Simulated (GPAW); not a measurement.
# LiH: convergence and level of theory in optics

How far do the settings move the optical read-outs of LiH? The cell comes from an older database entry, whose edges can differ from later determinations, mostly by under a per cent.

Calculated with GPAW 26.7.0; DFT, PBE, plane-wave PAW (GPAW data sets), scalar-relativistic, RPA, optical limit.

Most raw output is cut from this account.

The database entry behind the starting cell differs from later determinations by our own check (the deuteride, about 0.2 % short), so it need not match the best structure at ambient conditions.

### 1. Starting point

The structure is cubic, space group Fm-3m (No. 225). The conventional cell has a = 4.074 Å, b = 4.074 Å, c = 4.074 Å, α = 90.00°, β = 90.00°, γ = 90.00°. Li has 6 H at 2.04 Å nearest. Nearest to H lie 6 Li at 2.04 Å. Farther neighbours are not listed.

As a file:

```cif
data_structure
_symmetry_space_group_name_H-M 'Fm-3m'
_symmetry_Int_Tables_number 225
_cell_length_a 4.0735
_cell_length_b 4.0735
_cell_length_c 4.0735
_cell_angle_alpha 90.000
_cell_angle_beta 90.000
_cell_angle_gamma 90.000
_cell_volume 67.59
loop_
_atom_site_label
_atom_site_type_symbol
_atom_site_symmetry_multiplicity
_atom_site_Wyckoff_symbol
_atom_site_fract_x
_atom_site_fract_y
_atom_site_fract_z
_atom_site_occupancy
Li1 Li 4 a 0.00000 0.00000 0.00000 1
H1 H 4 b 0.50000 0.00000 0.00000 1
```

### 2. Ground state

First the ground state: is it a metal or has it a gap?

This step: DFT, PBE, plane-wave PAW (GPAW data sets), scalar-relativistic, ground state (GPAW 26.7.0).

gs.py reads:

```python
from ase import Atoms
from ase.dft.bandgap import bandgap
from gpaw import GPAW, PW, FermiDirac

atoms = Atoms(['Li', 'H'],
              cell=[[0.000000000000, 2.036750000000, 2.036750000000],
                    [2.036750000000, 0.000000000000, 2.036750000000],
                    [2.036750000000, 2.036750000000, 0.000000000000]],
              scaled_positions=[[0.000000000000, 0.000000000000, 0.000000000000],
                                [0.500000000000, 0.500000000000, 0.500000000000]],
              pbc=[True, True, True])
atoms.calc = GPAW(mode=PW(500), xc='PBE', kpts={'size': (9, 9, 9), 'gamma': True},
                  occupations=FermiDirac(0.05), maxiter=150, txt='gs.txt')
print('energy (eV)', atoms.get_potential_energy())
print('Fermi level (eV)', atoms.calc.get_fermi_level())
print('valence electrons', atoms.calc.get_number_of_electrons())
print('gap (eV)', bandgap(atoms.calc, output=None)[0])
print('direct gap (eV)', bandgap(atoms.calc, direct=True, output=None)[0])
atoms.calc.write('gs.gpw')
```

Launch:

```
$ OMP_NUM_THREADS=1 python gs.py
```

The job ended after 2.4 s (1 thread of Arm Neoverse V2, shared host; peak memory 0.11 GiB).

This step gave:

* energy: -6.097 eV
* Fermi energy: 0.5953 eV
* gap on the k-mesh: 3.280 eV
* direct gap on the mesh: 3.280 eV
* electrons: 2

There is a gap, 3.28 eV on this mesh (points off the mesh can give less), so no carriers' term is needed.

### 3. Bands for the response

At the fixed density, many empty bands are solved on the mesh of the response, since the spectrum sums over them.

This step: DFT, PBE, plane-wave PAW (GPAW data sets), scalar-relativistic, bands at fixed density (GPAW 26.7.0).

nscf.py reads:

```python
from ase.dft.bandgap import bandgap
from gpaw import GPAW, FermiDirac

calc = GPAW('gs.gpw').fixed_density(kpts={'size': (15, 15, 15), 'gamma': True}, nbands=19, convergence={'bands': 13},
                                    occupations=FermiDirac(0.001), txt='nscf.txt')
print('gap (eV)', bandgap(calc, output=None)[0])
print('direct gap (eV)', bandgap(calc, direct=True, output=None)[0])
print('top band over the Fermi level (eV)', min(calc.get_eigenvalues(kpt=k)[12] for k in range(len(calc.get_ibz_k_points()))) - calc.get_fermi_level())
calc.write('full.gpw', mode='all')
```

Launch:

```
$ OMP_NUM_THREADS=1 python nscf.py
```

The job ended after 10 s (1 thread; peak memory 0.14 GiB).

Read-outs, printed or worked out from the files:

| Property | Result |
| --- | --- |
| gap on the k-mesh | 3.098 eV |
| direct gap on the mesh | 3.098 eV |

### 4. Dielectric function, RPA

Local fields let the induced charge screen the field inside the cell, which as a rule lowers ε, most along directions where the density is uneven.

This step: DFT, PBE, plane-wave PAW (GPAW data sets), scalar-relativistic, RPA, optical limit (GPAW 26.7.0).

df.py reads:

```python
from gpaw.response.df import DielectricFunction

df = DielectricFunction('full.gpw', frequencies={'type': 'nonlinear', 'domega0': 0.03, 'omega2': 8},
                        ecut=60,
                        eta=0.1,
                        nbands=13,
                        txt='df.txt')
for direction in ['x']:
    df.get_dielectric_function(xc='RPA', direction=direction, filename=f'df_{direction}.csv')
```

Launch:

```
$ OMP_NUM_THREADS=1 python df.py
```

The job ended after 2.1 s (1 thread; peak memory 0.14 GiB).

Read-outs, printed or worked out from the files:

| Property | Result |
| --- | --- |
| electronic dielectric constant ε∞, mean over x, y and z (by symmetry where fewer were run) | 3.878 |
| main peak of Im epsilon, first axis | 7.246 eV |
| centre of weight of the strongest loss peak in the window | 15.22 eV |

The Im ε, E ∥ x has structure finer than the step of the table below, so its rows give means over 0.5 eV, whole bins alone (the curve runs from 0 to 21.9 eV). Peaks (eV: height): 3.51: 3.89, 4.33: 4.19, 5.22: 4.82, 6.12: 4.89, 6.39: 5.48, 7.27: 6.21, 8.09: 5.10.

Values under the direct gap are tails of Lorentzian lines. Im ε, E ∥ x against photon energy; means over each step:

photon energy (eV), Im ε, E ∥ x and a bar:
```
      0.5       0.01 
      1.0       0.02 
      1.5       0.04 
      2.0       0.08 
      2.5       0.17 #
      3.0       1.19 #######
      3.5       2.86 ################
      4.0       3.37 ###################
      4.5       2.66 ###############
      5.0       3.93 #######################
      5.5       3.05 ##################
      6.0       3.79 ######################
      6.5       4.57 ##########################
      7.0       5.22 ##############################
      7.5       4.12 ########################
      8.0       4.19 ########################
      8.5       2.76 ################
      9.0       1.99 ###########
      9.5       1.94 ###########
     10.0       1.30 #######
     10.5       0.90 #####
     11.0       1.16 #######
     11.5       1.01 ######
     12.0       1.03 ######
     12.5       0.81 #####
     13.0       0.89 #####
     13.5       0.67 ####
     14.0       0.53 ###
     14.5       0.49 ###
     15.0       0.42 ##
     15.5       0.38 ##
     16.0       0.27 #
     16.5       0.24 #
     17.0       0.25 #
     17.5       0.21 #
     18.0       0.18 #
     18.5       0.14 #
     19.0       0.14 #
     19.5       0.10 #
     20.0       0.09 
     20.5       0.08 
     21.0       0.08 
     21.5       0.06
```

### 5. ALDA kernel

The adiabatic LDA kernel adds short-range exchange and correlation to the response; in crystals it binds no excitons.

This step: DFT, PBE, plane-wave PAW (GPAW data sets), scalar-relativistic, linear-response TDDFT with the ALDA kernel, optical limit (GPAW 26.7.0).

df.py, as its differences from that of step 4:

```diff
@@ -8,2 +8,2 @@
 for direction in ['x']:
-    df.get_dielectric_function(xc='RPA', direction=direction, filename=f'df_{direction}.csv')
+    df.get_dielectric_function(xc='ALDA', direction=direction, filename=f'df_{direction}.csv')
```

Launch:

```
$ OMP_NUM_THREADS=1 python df.py
```

The job ended after 2 s (1 thread; peak memory 0.16 GiB).

This step gave:

```
electronic dielectric constant ε∞, mean over x, y and z (by symmetry where fewer were run) : 4.197
main peak of Im epsilon, first axis                                                        : 6.394 eV
centre of weight of the strongest loss peak in the window                                  : 14.99 eV
```

The Im ε has structure finer than the step of the table below, so its rows give means over 1 eV, whole bins alone (the curve runs from 0 to 21.9 eV). Peaks (eV: height): base run 3.5: 3.89, 4.3: 4.19, 5.2: 4.82, 6.1: 4.89, 6.4: 5.48, 7.3: 6.21, 8.1: 5.10; ALDA kernel 3.5: 4.48, 4.3: 4.79, 5.2: 5.58, 6.1: 5.97, 6.4: 6.77, 7.1: 6.71, 8.0: 5.07.

The runs together. Im ε against photon energy; means over each step:

```csv
photon energy (eV),base run,ALDA kernel
1,0.0244,0.0280
2,0.0819,0.0939
3,1.21,1.39
4,3.47,3.99
5,3.26,3.88
6,3.76,4.60
7,4.84,5.44
8,3.76,3.87
9,2.10,2.04
10,1.37,1.26
11,1.05,1.07
12,0.979,0.919
13,0.806,0.703
14,0.560,0.453
15,0.428,0.342
16,0.285,0.220
17,0.244,0.199
18,0.172,0.139
19,0.137,0.114
20,0.0878,0.0754
21,0.0754,0.0660
```

ε∞ goes from 3.88 to 4.20, the main peak, at 7.25 eV before, now lies at 6.39 eV (another peak of like height takes the lead) and the centre of weight of the strongest loss peak goes from 15.2 to 15.0 eV, at about the same cost with the bands' step included (this step alone took 2 s, against 2.1 s).

### 6. Results

```json
{"electronic dielectric constant ε∞, mean over x, y and z (by symmetry where fewer were run) (RPA)": "3.88", "main peak of Im epsilon, first axis": "7.25 eV", "centre of weight of the strongest loss peak in the window, first axis": "15.2 eV"}
```

ε∞ moves in “ALDA kernel” (+8 %). On the mesh the gap is 3.10 eV and the least direct gap 3.10 eV. In the base spectrum excitons and phonon-assisted transitions are missing; PBE gaps are as a rule too small, which pulls the onset down and ε∞ up. The sum runs over mesh points, so small or evenly spaced maxima can still be ripples of the mesh.

[Machine, clock and banner lines and Python warnings are left out of the logs.]

[Logs are printed without paths, hosts, clocks, repeated set-up lines and the standing remarks that a program may print on its own settings, such as how far it seeks lower states.]

[Hosts, paths, dates, database ids (printed as entryN), source tags and the programs' standing remarks are cut or masked in the printed files.]
